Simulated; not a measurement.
# Ru (P6_3/mmc): ballistic conductance, part 3 of 3

Is Ru (P6_3/mmc) a good ballistic conductor?

unnamed code; plane-wave DFT, PBEsol, PAW files; ballistic transport by layer matching (Landauer), zero bias.

So far. Step 5 (Current along the normal of (110)): The ballistic conductance of the lead is 1.5e15 S/m², 4.5 % over the 1.4e15 S/m² of the last finished run, within the error estimates, leads' steps apart, of 3.9 and 4.9 %.

## 8. Current along the normal of (100), with changed settings

A repeat with a changed input, to see how far the result depends on it.

This step: plane-wave DFT, PBEsol, PAW files; ballistic transport by layer matching (Landauer), zero bias; changed: kpoints.mp_grid.grid = [19, 11, 11].

File input.yaml:

```yaml
crystal:
  lattice:
    - [2.7058, 0.0, 0.0]
    - [0.0, 4.2819, 0.0]
    - [0.0, 0.0, 4.6865830751]
  atoms:
    - { symbol: Ru, position: [0.5, 0.75, 0.1666666667] }
    - { symbol: Ru, position: [0.0, 0.25, 0.3333333333] }
    - { symbol: Ru, position: [0.0, 0.75, 0.6666666667] }
    - { symbol: Ru, position: [0.5, 0.25, 0.8333333333] }
hamiltonian:
  xc: pbesol
scf:
  occupations: { method: methfessel_paxton, width: 0.05 }
kpoints:
  mp_grid: { grid: [19, 11, 11] }
output:
  transmission:
    leads: [[0, 0]]
    kmesh: [30, 20]
    e_range: [-0.27, 0.27]
    de: 0.036
```

Started as:

```console
dft run input.yaml --threads 2 --pin off --max-ram 4096MiB --backend cpu --events-out ev --progress --plain --runs-dir out
```

Numbers of over 12 decimals in the logs are rounded to 6 here.

Output:

```text
Engine: dft, aarch64-unknown-linux-gnu
Pseudopotentials: kind: paw
Pseudopotential: Ru, paw, valence charge 16, recommended cutoff 420 eV (normal), Ru.paw
Functional definition: PBEsol
  exchange = pbesol_x
  correlation = pbesol_c
Crystal: 4 atoms, lattice volume = 54.299 Å³
Basis set: ecut = 420 eV, 1057 PW (Γ)
Bands: 39, of which v1, the nominal top of the filled ones, is band 32 counted from 1 (31 counted from 0)
Symmetry: 16 space group operations
Space group: P63/mmc (ITA 194), of the structure as read, at distance tolerance 3.8e-5 Å
k-points: 360 of 2299
Non-local potential: Ru, projectors of the file, l = 0: 3, l = 1: 2, l = 2: 2, l = 3: 1
PAW form: soft (Blöchl's): semilocal exchange-correlation on the pseudo side does not see the compensation charge
PAW frozen core: Ru, regenerated for the run's functional, and the local potential with it (the file was generated under x = pbe(κ = 0.804, μ = 0.219515), c = pbe(β = 0.066725))
PAW one-centre angular grid: Ru, 590 points (default); XC on 64 Gauss nodes
Initial density: superposition of atomic densities (neutral atoms: chi_scale 0, normalization atom), corrected by the library's trained network
Initial wavefunctions: pseudopotential atomic-orbital guess
Functional: x = pbesol(κ = 0.804, μ = 0.123457), c = pbesol(β = 0.046)
SCF iter   1: F=—  HF=-23266.004292 eV  |F-HF|=—  |Δ(HF+E_count)|=         —  Δρ=1.09e-2  dr2=4.12e-2  ethr=1.77e-3  ⟨swp⟩=5.5  Hψ=48688  notcnv=0  defer=15
preconditioner: auto → Kerker (q_TF=auto, 2.804 Å⁻¹)  [metal: Δε(μ)=0.007 eV  Ē_g=5.308 eV  σ=0.050 eV  W_gap=0.11  n_scr=20 (ndim 8)  ℏωp=28.5 eV  f_vac=0.000  D(μ)=3.19/eV (n_scr^D=38)]
SCF iter   2: F=—  HF=-23265.997841 eV  |F-HF|=—  |Δ(HF+E_count)|=   6.45e-3  S|Δr|=    0.00e0  Δρ=5.31e-3  dr2=8.49e-3  ethr=6.44e-5  ⟨swp⟩=2.3  Hψ=30043  notcnv=0  defer=450
SCF iter   3: F=—  HF=-23265.996398 eV  |F-HF|=—  |Δ(HF+E_count)|=   1.44e-3  S|Δr|=    0.00e0  Δρ=8.29e-4  dr2=1.15e-4  ethr=1.33e-5  ⟨swp⟩=2.1  Hψ=20520  notcnv=0  defer=450
SCF iter   4: F=—  HF=-23265.996454 eV  |F-HF|=—  |Δ(HF+E_count)|=   5.54e-5  S|Δr|=    0.00e0  Δρ=8.10e-5  dr2=2.08e-6  ethr=1.80e-7  ⟨swp⟩=2.6  Hψ=23263  notcnv=0  defer=450
SCF iter   5: F=—  HF=-23265.996452 eV  |F-HF|=—  |Δ(HF+E_count)|=   2.06e-6  S|Δr|=    0.00e0  Δρ=2.34e-5  dr2=2.72e-7  ethr=1.56e-10  ⟨swp⟩=6.2  Hψ=47470  notcnv=0
SCF iter   6: F=-23265.996451 eV  HF=-23265.996452 eV  |F-HF|=3.41e-9  |Δ(HF+E_count)|=   6.48e-8  S|Δr|=    0.00e0  Δρ=5.64e-6  dr2=1.26e-8  ethr=1.56e-10  ⟨swp⟩=2.3  Hψ=27354  notcnv=0
SCF 1 converged in 6 iterations: F = -23265.996451 eV  dr2 = 1.26e-8
[...]
WARN: the run was ended behind the SCF: a stop after 40 completed steps of the transmission. The result of record stands; what else was asked for is given out only as far as it was finished by then, or is formed of that. The run will not end as completed
SCF converged after 6 iterations
Stability not checked: this state was not tested for a lower state beside it, because cold or Methfessel-Paxton smearing, or corrected tetrahedra, fill the levels in a way that the test cannot read (fill_not_monotonic; see scf.lower_state_search)
Free energy (F): -23265.996451 eV
Harris-Foulkes:  -23265.996452 eV  (|F-HF|=3.41e-9)
Internal energy: -23265.996244 eV  (E = F + TS)
E sigma→0 (E₀):  -23265.996400 eV
Entropy (-TS):   -0.000208 eV (-0.052 meV/atom)
Fermi energy:    23.375155 eV
--- Per-component energies (eV) ---
  E_band       = -220.372645
  E_kinetic    = 2055.453957
  E_local      = -5030.753851  (includes V_loc(G=0)·N_el)
  E_nonlocal   = 1378.260343
  E_hartree    = 1610.259165
  E_xc         = -758.038299
  E_vxc        = -954.916860  (∫ρ·V_xc dr)
  E_paw        = -13597.279364  (= ΣΔE_a)
  E_vpaw       = -888.930075  (= ΣTr[D̂ρ^β])
  E_aug_tail   = -0.000837  (compensation charges beyond the density's cutoff)
  E_ewald      = -8924.910542
  E_core_change = 1.013184  (= ΣΔE_core)
  E_smearing   = -0.000208  (= −TS)
  E_closure    = 0.000000  (closes the sum)
  Σ components = -23265.996451   (vs F -23265.996451, Δ=0.00e0)
--- Band table (eV; the first three rows and the last of 360) ---
  k-point 0: bands = [... 28 lower, 21.5489, 21.8458, 21.9874, 21.9876, 24.5741, 24.5742, 24.6150, 24.8168, ... 3 higher]
  k-point 1: bands = [... 28 lower, 21.5117, 21.7998, 21.9137, 21.9389, 23.6679, 24.6049, 24.7095, 25.1173, ... 3 higher]
  k-point 2: bands = [... 28 lower, 21.6526, 21.6575, 21.6829, 21.8041, 22.9226, 24.4022, 24.6870, 24.7943, ... 3 higher]
  k-point 359: bands = [... 28 lower, 23.3025, 23.3513, 24.1533, 24.1918, 25.0028, 25.0055, 25.0351, 25.0592, ... 3 higher]
Error: SIGTERM received: cancelled by the caller after 40 completed steps of the transmission, in an analysis behind the self-consistent cycle: that cycle's result was reported, and what else the deck asks for behind it is given out only as far as it was finished by then, or is formed of that: a resume of the run directory makes the rest
```

Run time: 54 s. Hardware: 2 threads of Arm Neoverse N1, shared host; peak memory 0.69 GiB.

The run was cut off at the time limit after its SCF cycle had converged; no result of it is taken.

The program's message: “Error: SIGTERM received: cancelled by the caller after 40 completed steps of the transmission, in an analysis behind the self-consistent cycle: that cycle's result was reported, and what else the deck …”

## 9. Outcome

* Sharvin conductance along the normal of (001): 1.6e15 S/m²
* Sharvin conductance along the normal of (100): 1.4e15 S/m²
* Sharvin conductance along the normal of (110): 1.5e15 S/m²
* DOS at the Fermi level per atom: 0.804 states/eV an atom
* r.m.s. Fermi speed: 7.0e5 m/s
* resistivity × relaxation time: 6.4e-22 Ω m s

Ru (P6_3/mmc) conducts ballistically at 1.4 to 1.6×10¹⁵ S/m², above copper's free-electron value, G0 k_F²/4π = 1.14×10¹⁵ S/m² for k_F = 1.36 Å⁻¹. The mean over these directions is 1.5×10¹⁵ S/m²; for a spherical Fermi surface 3/(4 G/A) would give ρλ = 5.0×10⁻¹⁶ Ω m², and narrow wires want a small ρλ. The best direction conducts 17 % more than the worst, well beyond the error estimate of up to 4.9 % for each. This Fermi surface has several sheets, so the spherical formula is a guide alone. Not obtained: the (102) direction, whose run ended before the conductance. With the measured resistivity, 7.1 µΩ cm at 273 K (CRC Handbook of Chemistry and Physics, 84th ed., 2003, Electrical Resistivity of Pure Metals), ρτ gives a relaxation time of 9.0 fs and a mean free path near 6.3 nm. A ballistic conductance counts channels; it says nothing of how often electrons scatter.

[Logs are printed without paths, hosts, clocks, repeated set-up lines and the standing remarks that a program may print on its own settings, such as how far it seeks lower states.]

[Hosts, paths, dates, database ids (printed as entryN), source tags and the programs' standing remarks are cut or masked in the printed files.]
